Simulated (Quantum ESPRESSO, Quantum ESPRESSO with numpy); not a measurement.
# KI: band edges, effective masses and transport, part 3 of 3

Wanted: the gap, valleys, effective masses and constant-relaxation-time transport of KI.

Quantum ESPRESSO 7.5; DFT LDA, scalar-relativistic, plane waves, PseudoDojo norm-conserving pseudopotentials.

So far, gap on the ground-state mesh (eV): step 2 (a first look on a coarse mesh) 3.60; step 3 (ground state) 3.60.

## (5) Curvature at the band edges

Central differences along 13 directions give the curvature at each extremum. Two step lengths are used, which the caption names.

The input, bands.in:

```
&CONTROL
  verbosity = 'high'
  calculation = 'bands'
  prefix      = 'x'
  outdir      = './tmp'
  pseudo_dir  = './pseudo'
/
&SYSTEM
  nbnd = 16
  ibrav       = 0
  nat         = 2
  ntyp        = 2
  ecutwfc     = 72.0
  occupations = 'fixed'
/
&ELECTRONS
  diago_full_acc = .true.
  diago_thr_init = 1.0d-9
  conv_thr         = 1.0d-12
  mixing_beta      = 0.7
  electron_maxstep = 100
/
ATOMIC_SPECIES
 K      39.0983  K.upf
 I     126.9045  I.upf
CELL_PARAMETERS angstrom
     0.000000000    3.532775000    3.532775000
     3.532775000    0.000000000    3.532775000
     3.532775000    3.532775000    0.000000000
ATOMIC_POSITIONS crystal
 K      0.000000000   0.000000000   0.000000000
 I      0.500000000   0.500000000   0.500000000
K_POINTS crystal
 106
   0.000000000  0.000000000  0.000000000 1
   0.000000000  0.004498069  0.004498069 1
   0.004498069  0.000000000  0.004498069 1
   0.004498069  0.004498069  0.000000000 1
   0.003180615  0.003180615  0.006361230 1
  -0.003180615  0.003180615  0.000000000 1
   0.003180615  0.006361230  0.003180615 1
  -0.003180615  0.000000000  0.003180615 1
      [... 98 more points cut here ...]
```

The run is started by

```console
OMP_NUM_THREADS=1 mpirun -n 8 pw.x -nk 8 -in bands.in > bands.out
```

The log of the run:

```text
[banner, memory and clock lines left out]
Program PWSCF v.7.5

     Atomic positions and unit cell read from directory:
     ./tmp/x.save/

     Message from routine setup:
     using ibrav=0 with symmetry is DISCOURAGED, use correct ibrav instead

     G-vector sticks info

     bravais-lattice index     =            0
     lattice parameter (alat)  =       9.4413  a.u.
     unit-cell volume          =     595.0789 (a.u.)^3
     number of atoms/cell      =            2
     number of atomic types    =            2
     number of electrons       =        16.00
     number of Kohn-Sham states=           16
     kinetic-energy cutoff     =      72.0000  Ry
     charge density cutoff     =     288.0000  Ry
     Exchange-correlation= SLA  PW   NOGX NOGC
                           (   1   4   0   0   0   0   0)

     celldm(1)=   9.441258  celldm(2)=   0.000000  celldm(3)=   0.000000
     celldm(4)=   0.000000  celldm(5)=   0.000000  celldm(6)=   0.000000

     crystal axes: (cart. coord. in units of alat)
               a(1) = (   0.000000   0.707107   0.707107 )
               a(2) = (   0.707107   0.000000   0.707107 )
               a(3) = (   0.707107   0.707107   0.000000 )

     reciprocal axes: (cart. coord. in units 2 pi/alat)
               b(1) = ( -0.707107  0.707107  0.707107 )
               b(2) = (  0.707107 -0.707107  0.707107 )
               b(3) = (  0.707107  0.707107 -0.707107 )

     PseudoPot. # 1 for K  read from file:
     ./pseudo/K.upf
     Pseudo is Norm-conserving + core correction, Zval =  9.0
     Using radial grid of 2170 points,  6 beta functions with:
                l(1) =   0
                l(2) =   0
                l(3) =   1
                l(4) =   1
                l(5) =   2
                l(6) =   2

     PseudoPot. # 2 for I  read from file:
     ./pseudo/I.upf
     Pseudo is Norm-conserving + core correction, Zval =  7.0
     Using radial grid of 1182 points,  6 beta functions with:
                l(1) =   0
                l(2) =   0
                l(3) =   1
                l(4) =   1
                l(5) =   2
                l(6) =   2

     atomic species   valence    mass     pseudopotential
     K                 9.00    39.09830     K ( 1.00)
     I                 7.00   126.90450     I ( 1.00)

     48 Sym. Ops., with inversion, found

   Cartesian axes

     site n.     atom                  positions (alat units)
         1        K      tau(   1) = (   0.0000000   0.0000000   0.0000000  )
         2        I      tau(   2) = (   0.7071068   0.7071068   0.7071068  )

   Crystallographic axes

     site n.     atom                  positions (cryst. coord.)
         1        K      tau(   1) = (  0.0000000  0.0000000  0.0000000  )
         2        I      tau(   2) = (  0.5000000  0.5000000  0.5000000  )

     number of k points=   106
                       cart. coord. in units 2pi/alat
        k(    1) = (   0.0000000   0.0000000   0.0000000), wk =   0.0188679
        k(    2) = (   0.0063612   0.0000000  -0.0000000), wk =   0.0188679
        k(    3) = (   0.0000000   0.0063612  -0.0000000), wk =   0.0188679
        k(    4) = (   0.0000000   0.0000000   0.0063612), wk =   0.0188679
        k(    5) = (   0.0044981   0.0044981   0.0000000), wk =   0.0188679
        k(    6) = (   0.0044981  -0.0044981   0.0000000), wk =   0.0188679
        [...]

                       cryst. coord.
        k(    1) = (   0.0000000   0.0000000   0.0000000), wk =   0.0188679
        k(    2) = (   0.0000000   0.0044981   0.0044981), wk =   0.0188679
        k(    3) = (   0.0044981   0.0000000   0.0044981), wk =   0.0188679
        k(    4) = (   0.0044981   0.0044981   0.0000000), wk =   0.0188679
        k(    5) = (   0.0031806   0.0031806   0.0063612), wk =   0.0188679
        k(    6) = (  -0.0031806   0.0031806  -0.0000000), wk =   0.0188679
        [...]

     Dense  grid:    49229 G-vectors     FFT dimensions: (  54,  54,  54)

     Dynamical RAM for                 wfc:       1.50 MB

     Dynamical RAM for     wfc (w. buffer):       1.50 MB

     Dynamical RAM for           str. fact:       1.50 MB

     Dynamical RAM for           local pot:       0.00 MB

     Dynamical RAM for          nlocal pot:       3.37 MB

     Dynamical RAM for                qrad:       2.73 MB

     Dynamical RAM for          rho,v,vnew:       5.86 MB

     Dynamical RAM for           G-vectors:       3.19 MB

     Dynamical RAM for          h,s,v(r/c):       0.05 MB

     Dynamical RAM for          <psi|beta>:       0.01 MB

     Dynamical RAM for                 psi:       3.00 MB

     Dynamical RAM for                hpsi:       3.00 MB

     Dynamical RAM for      wfcinit/wfcrot:       3.00 MB

     The potential is recalculated from file :
     ./tmp/x.save/charge-density

     Starting wfcs are    9 randomized atomic wfcs +    7 random wfcs

     Band Structure Calculation
     Davidson diagonalization with overlap

     Computing kpt #:     1  of    14 on this pool

     Computing kpt #:     2  of    14 on this pool

     Computing kpt #:     3  of    14 on this pool

     Computing kpt #:     4  of    14 on this pool

     Computing kpt #:     5  of    14 on this pool

     Computing kpt #:     6  of    14 on this pool

     Computing kpt #:     7  of    14 on this pool

     Computing kpt #:     8  of    14 on this pool

     Computing kpt #:     9  of    14 on this pool

     Computing kpt #:    10  of    14 on this pool

     Computing kpt #:    11  of    14 on this pool

     Computing kpt #:    12  of    14 on this pool

     Computing kpt #:    13  of    14 on this pool

     Computing kpt #:    14  of    14 on this pool

     ethr =  1.00E-09,  avg # of iterations = 82.8

     End of band structure calculation

          k = 0.0000 0.0000 0.0000 (  6183 PWs)   bands (ev):

   -27.0792 -10.7616 -10.7616 -10.7616  -9.5127   1.1084   1.1084   1.1084
     4.7117   7.4088   7.4088   7.4088   8.1710   8.1710  10.6358  13.5809

          k = 0.0064 0.0000-0.0000 (  6183 PWs)   bands (ev):

   -27.0792 -10.7616 -10.7616 -10.7616  -9.5126   1.1078   1.1083   1.1083
     4.7125   7.4082   7.4093   7.4093   8.1711   8.1714  10.6369  13.5780

          k = 0.0000 0.0064-0.0000 (  6183 PWs)   bands (ev):

   -27.0792 -10.7616 -10.7616 -10.7616  -9.5126   1.1078   1.1083   1.1083
     4.7125   7.4082   7.4093   7.4093   8.1711   8.1714  10.6369  13.5781

          k = 0.0000 0.0000 0.0064 (  6183 PWs)   bands (ev):

   -27.0792 -10.7616 -10.7616 -10.7616  -9.5126   1.1078   1.1083   1.1083
     4.7125   7.4082   7.4093   7.4093   8.1711   8.1714  10.6369  13.5779

     [... levels at further points cut ...]
          k = 0.0138-0.0138-0.0138 (  6177 PWs)   bands (ev):

   -27.0792 -10.7624 -10.7616 -10.7616  -9.5115   1.1006   1.1069   1.1069
     4.7227   7.4058   7.4131   7.4131   8.1753   8.1753  10.6500  13.5155

     XML data file, pseudopotentials, collected wavefunctions
```

Elapsed: 16 s, on 8 MPI ranks of Intel Xeon 6975P-C (Granite Rapids), shared host; peak memory 0.08 GiB.

Numbers from this step:

```yaml
gap: 3.603 eV
least_direct_gap_at_the_extrema: 3.603 eV
```

Principal masses from central differences at 0.008 and 0.03 1/Å; none where several bands meet, where no mass tensor could be fitted or where the gap at the point is too small for a parabola; 0.04 and 0.08 1/Å away from Γ, extrapolated to zero step, since the plane-wave count jumps with k. Band extrema:

| band | point | k1 | k2 | k3 | valleys in the zone | degeneracy | E - E_VBM (eV) | direct gap there (eV) | m1 (m_e) | m2 (m_e) | m3 (m_e) | DOS mass of one valley (m_e) | conductivity mass (m_e) | non-parabolicity (1/eV) |
| --- | --- | --- | --- | --- | --- | --- | --- | --- | --- | --- | --- | --- | --- | --- |
| conduction | Γ | 0 | 0 | 0 | 1 | 1 | 3.603 | 3.603 | 0.312 | 0.312 | 0.312 | 0.312 | 0.312 | - |
| valence | Γ | 0 | 0 | 0 | 1 | 3 | 0 | 3.603 | - | - | - | - | - | - |

Cartesian directions of the cell. Directional masses, by row:

| band | point | branch from the edge | offset from the edge (eV) | m along 100 (m_e) | m along 010 (m_e) | m along 001 (m_e) | m along 110 (m_e) | m along 101 (m_e) | m along 011 (m_e) | m along 111 (m_e) |
| --- | --- | --- | --- | --- | --- | --- | --- | --- | --- | --- |
| conduction | Γ | 1 | 0 | 0.312 | 0.312 | 0.312 | 0.312 | 0.312 | 0.312 | 0.312 |
| valence | Γ | 1 | 0 | 2.5 | 2.5 | 2.5 | 2.49 | 2.49 | 2.49 | 2.35 |
| valence | Γ | 2 | 0 | 2.5 | 2.5 | 2.5 | 2.28 | 2.28 | 2.28 | 2.35 |
| valence | Γ | 3 | 0 | 0.431 | 0.431 | 0.431 | 0.438 | 0.438 | 0.438 | 0.44 |

The band alignment (eV, zero at the valence-band maximum):

```
              energy (eV)
conduction Γ         3.60
   valence Γ         0.00
   valence Γ         0.00
   valence Γ         0.00
```

The refined gap is 3.603 eV, within a few meV of the value on the ground-state mesh. The valence top is threefold here, which spin–orbit coupling would split.

## (6) Transport from the interpolated bands

The bands are interpolated by star functions and summed on a fine mesh. With rigid bands and one relaxation time τ, the Seebeck coefficient is free of τ and the conductivities scale with it.

This step: DFT LDA, scalar-relativistic, plane waves, PseudoDojo norm-conserving pseudopotentials (Quantum ESPRESSO with numpy post-processing).

This step gave:

| Item | Value |
| --- | --- |
| hole density-of-states mass at 300 K | 4.18 m_e, all valleys |
| electron density-of-states mass at 300 K | 0.319 m_e, all valleys; rough where light |
| gap used | 3.603 eV |

Rigid bands, constant relaxation time; rows that the mesh does not resolve are left out; x, y and z agree. Transport, by row, the first 40 of 47 rows:

| T (K) | doping (cm^-3, + holes) | mu - E_VBM (eV) | S x (uV/K) | sigma/tau x (1/(Ω m s)) | kappa_e/tau x (W/(m K s)) | S² sigma/tau x (W/(m K² s)) | R_H, B along z (cm³/C) | Lorenz number (1e-8 V²/K²) | conductivity mass (m_e) | minority/majority carriers | mean S with tau ~ 1/DOS (uV/K) |
| --- | --- | --- | --- | --- | --- | --- | --- | --- | --- | --- | --- |
| 300 | -1.00e21 | 4.47 | -11.3 | 5.04e19 | 3.68e14 | 6.40e9 | -0.0062 | 2.43 | 0.559 | 1.70e-76 | -0.2 |
| 300 | -3.00e20 | 4.052 | -23.8 | 2.01e19 | 1.46e14 | 1.14e10 | -0.0208 | 2.42 | 0.42 | 6.00e-69 | -10 |
| 300 | -1.00e20 | 3.834 | -45.3 | 7.73e18 | 5.43e13 | 1.58e10 | -0.0625 | 2.34 | 0.365 | 8.50e-65 | -26.2 |
| 300 | -3.00e19 | 3.706 | -93.7 | 2.50e18 | 1.62e13 | 2.19e10 | -0.208 | 2.16 | 0.338 | 4.00e-62 | -64.5 |
| 300 | -1.00e19 | 3.643 | -162.8 | 8.54e17 | 5.09e12 | 2.26e10 | -0.624 | 1.99 | 0.33 | 1.40e-60 | -125.1 |
| 300 | -3.00e18 | 3.599 | -255.5 | 2.59e17 | 1.47e12 | 1.69e10 | -2.08 | 1.89 | 0.327 | 2.50e-59 | -212.1 |
| 300 | -1.00e18 | 3.566 | -346.7 | 8.65e16 | 4.82e11 | 1.04e10 | -6.24 | 1.86 | 0.326 | 2.60e-58 | -301.4 |
| 300 | -1.00e17 | 3.505 | -543.5 | 8.66e15 | 4.79e10 | 2.56e9 | -62.4 | 1.84 | 0.325 | 2.80e-56 | -497.4 |
| 300 | 1.00e17 | 0.1983 | 874.1 | 1.21e15 | 6.56e9 | 9.21e8 | 98.8 | 1.81 | 2.34 | 2.80e-56 | 819.2 |
| 300 | 1.00e18 | 0.1387 | 675.7 | 1.20e16 | 6.56e10 | 5.50e9 | 9.88 | 1.81 | 2.34 | 2.80e-58 | 620.8 |
| 300 | 3.00e18 | 0.1103 | 581.1 | 3.62e16 | 1.97e11 | 1.22e10 | 3.29 | 1.81 | 2.34 | 3.10e-59 | 526.3 |
| 300 | 1.00e19 | 0.0788 | 477.6 | 1.20e17 | 6.57e11 | 2.75e10 | 0.988 | 1.82 | 2.34 | 2.80e-60 | 422.9 |
| 300 | 3.00e19 | 0.0496 | 383.8 | 3.60e17 | 1.97e12 | 5.31e10 | 0.33 | 1.83 | 2.34 | 3.00e-61 | 329.4 |
| 300 | 1.00e20 | 0.0157 | 282.9 | 1.19e18 | 6.62e12 | 9.55e10 | 0.0991 | 1.85 | 2.36 | 2.40e-62 | 229.6 |
| 300 | 3.00e20 | -0.0203 | 196 | 3.50e18 | 2.01e13 | 1.35e11 | 0.0332 | 1.91 | 2.41 | 2.00e-63 | 145.1 |
| 300 | 1.00e21 | -0.0751 | 114.9 | 1.09e19 | 6.78e13 | 1.44e11 | 0.0101 | 2.07 | 2.58 | 7.20e-65 | 68.8 |
| 600 | -1.00e21 | 4.465 | -23.2 | 5.01e19 | 7.34e14 | 2.70e10 | -0.00622 | 2.44 | 0.563 | 2.20e-38 | 1.2 |
| 600 | -3.00e20 | 4.046 | -46.9 | 1.99e19 | 2.79e14 | 4.38e10 | -0.0209 | 2.33 | 0.424 | 2.40e-34 | -20.3 |
| 600 | -1.00e20 | 3.823 | -87.4 | 7.57e18 | 9.87e13 | 5.78e10 | -0.0626 | 2.17 | 0.372 | 5.40e-32 | -54.5 |
| 600 | -3.00e19 | 3.684 | -160.2 | 2.42e18 | 2.87e13 | 6.21e10 | -0.209 | 1.98 | 0.349 | 2.60e-30 | -119.5 |
| 600 | -1.00e19 | 3.602 | -243.7 | 8.23e17 | 9.28e12 | 4.89e10 | -0.626 | 1.88 | 0.342 | 3.90e-29 | -198.9 |
| 600 | -3.00e18 | 3.531 | -343.2 | 2.49e17 | 2.75e12 | 2.93e10 | -2.08 | 1.84 | 0.34 | 5.10e-28 | -296.5 |
| 600 | -1.00e18 | 3.471 | -436.6 | 8.31e16 | 9.11e11 | 1.58e10 | -6.25 | 1.83 | 0.339 | 4.80e-27 | -389.2 |
| 600 | -1.00e17 | 3.351 | -634.5 | 8.32e15 | 9.09e10 | 3.35e9 | -62.5 | 1.82 | 0.339 | 5.00e-25 | -586.8 |
| 600 | 1.00e17 | 0.4575 | 973.4 | 1.02e15 | 1.09e10 | 9.68e8 | 105 | 1.78 | 2.76 | 5.00e-25 | 907.3 |
| 600 | 1.00e18 | 0.3384 | 775 | 1.02e16 | 1.09e11 | 6.14e9 | 10.5 | 1.78 | 2.76 | 5.00e-27 | 708.9 |
| 600 | 3.00e18 | 0.2816 | 680.3 | 3.06e16 | 3.28e11 | 1.42e10 | 3.49 | 1.78 | 2.76 | 5.50e-28 | 614.3 |
| 600 | 1.00e19 | 0.2192 | 576.7 | 1.02e17 | 1.09e12 | 3.40e10 | 1.05 | 1.78 | 2.76 | 5.00e-29 | 510.7 |
| 600 | 3.00e19 | 0.1619 | 482.4 | 3.06e17 | 3.28e12 | 7.11e10 | 0.349 | 1.79 | 2.76 | 5.50e-30 | 416.3 |
| 600 | 1.00e20 | 0.0981 | 379.7 | 1.01e18 | 1.09e13 | 1.46e11 | 0.105 | 1.79 | 2.78 | 4.80e-31 | 313.8 |
| 600 | 3.00e20 | 0.0369 | 288.2 | 2.99e18 | 3.27e13 | 2.49e11 | 0.0351 | 1.82 | 2.82 | 4.90e-32 | 222.4 |
| 600 | 1.00e21 | -0.0397 | 194.7 | 9.48e18 | 1.07e14 | 3.59e11 | 0.0107 | 1.89 | 2.97 | 3.30e-33 | 128.8 |
| 900 | -3.00e20 | 4.035 | -69.1 | 1.96e19 | 3.94e14 | 9.37e10 | -0.0209 | 2.23 | 0.432 | 1.30e-22 | -32.3 |
| 900 | -1.00e20 | 3.804 | -123.5 | 7.36e18 | 1.36e14 | 1.12e11 | -0.0629 | 2.05 | 0.383 | 7.50e-21 | -81.4 |
| 900 | -3.00e19 | 3.647 | -207.2 | 2.33e18 | 3.99e13 | 1.00e11 | -0.209 | 1.9 | 0.363 | 1.90e-19 | -160.5 |
| 900 | -1.00e19 | 3.542 | -295.3 | 7.90e17 | 1.31e13 | 6.89e10 | -0.628 | 1.85 | 0.357 | 2.20e-18 | -246.4 |
| 900 | -3.00e18 | 3.442 | -396.6 | 2.38e17 | 3.91e12 | 3.75e10 | -2.09 | 1.82 | 0.355 | 2.70e-17 | -346.8 |
| 900 | -1.00e18 | 3.355 | -490.6 | 7.96e16 | 1.30e12 | 1.92e10 | -6.28 | 1.82 | 0.354 | 2.50e-16 | -440.5 |
| 900 | -1.00e17 | 3.175 | -688.7 | 7.97e15 | 1.30e11 | 3.78e9 | -62.8 | 1.81 | 0.354 | 2.50e-14 | -638.4 |
| 900 | 1.00e17 | 0.7463 | 1036 | 8.41e14 | 1.22e10 | 9.03e8 | 112 | 1.62 | 3.35 | 2.50e-14 | 965.2 |

Mean of the diagonal. The Seebeck coefficient by p-type doping:

```
p-type doping (cm^-3)  300 K (μV/K)  600 K (μV/K)  900 K (μV/K)
               1.0e17           874           973          1036
               1.0e18           676           775           838
               3.0e18           581           680           743
               1.0e19           478           577           640
               3.0e19           384           482           545
               1.0e20           283           380           442
               3.0e20           196           288           349
               1.0e21           115           195           251
```

The density of states has structure finer than the step of the table below, so its rows give means over 0.2 eV, whole bins alone (the curve runs from -1.5 to 5.1 eV). Peaks (eV: height): -1.02: 9.46, -0.38: 17.3.

Density of states against energy, zero at the valence-band maximum; means over each step:

```
energy (eV)  density of states (states/eV/cell)
       -1.4                               0.309
       -1.2                                2.22
       -1.0                                5.63
       -0.8                                1.98
       -0.6                                4.19
       -0.4                                11.0
       -0.2                                4.09
        0.0                               0.585
        0.2                                   0
        0.4                                   0
        0.6                                   0
        0.8                                   0
        1.0                                   0
        1.2                                   0
        1.4                                   0
        1.6                                   0
        1.8                                   0
        2.0                                   0
        2.2                                   0
        2.4                                   0
        2.6                                   0
        2.8                                   0
        3.0                                   0
        3.2                                   0
        3.4                                   0
        3.6                              0.0111
        3.8                              0.0540
        4.0                              0.0917
        4.2                               0.132
        4.4                               0.183
        4.6                               0.251
        4.8                               0.596
        5.0                                1.04
```

Settings: bands on 16×16×16 points, 940 star functions (5 a point), sums on 99×99×99; no shift of the gap.

The thermal density-of-states mass of electrons, 0.32 mₑ, agrees with 0.31 mₑ from the curvature and the valley count.

## (7) Outcome

| Quantity | Value |
| --- | --- |
| gap | 3.603 eV, direct |
| valence-band maximum | Γ |
| conduction-band minimum | Γ |
| electron masses (mₑ) | 0.312, 0.312, 0.312 |
| hole masses along [100], from the top branch down (mₑ) | 2.5, 2.5, 0.431 |
| hole masses along [111], from the top branch down (mₑ) | 2.35, 2.35, 0.44 |
| Seebeck coefficient at 300 K, n-type 1e19 cm⁻³ (x, y, z) | -163, -163, -163 µV/K |
| Seebeck coefficient at 300 K, p-type 1e19 cm⁻³ (x, y, z) | 478, 478, 478 µV/K |

KI has a direct gap of 3.60 eV at this level, from Γ to Γ, with conductivity masses of 0.31 mₑ (from the curvature) for electrons and 2.3 mₑ (thermal average) for holes. The conduction valley is nearly isotropic. The valence top is 3-fold degenerate, so holes have several branches whose masses depend on direction. Spin–orbit coupling, left out here, would split a branch off, which lowers the hole density of states and the p-type Seebeck coefficient. At 1e20 cm⁻³ and 300 K the power factor over τ is larger for holes, by a factor of 6.0; equal relaxation times are assumed, which favours heavy bands. Between 1e17 and 1e18 cm⁻³ the Seebeck coefficient of holes falls by 198 µV/K, the (k/e) ln 10 = 198 µV/K a decade of a non-degenerate gas. Holes in wide-gap halides tend to trap themselves and hop, and such crystals are hard to dope, so the p-type rows are formal. Semilocal functionals usually give gaps that are too small, and light masses that are too light along with them. Spin–orbit coupling is left out, which can shift and split bands of the heavier elements.

[Launcher and loader lines and one remark on files are left out of these logs.]

[Logs are printed without paths, hosts, clocks, repeated set-up lines and the standing remarks that a program may print on its own settings, such as how far it seeks lower states.]

[Hosts, paths, dates, database ids (printed as entryN), source tags and the programs' standing remarks are cut or masked in the printed files.]
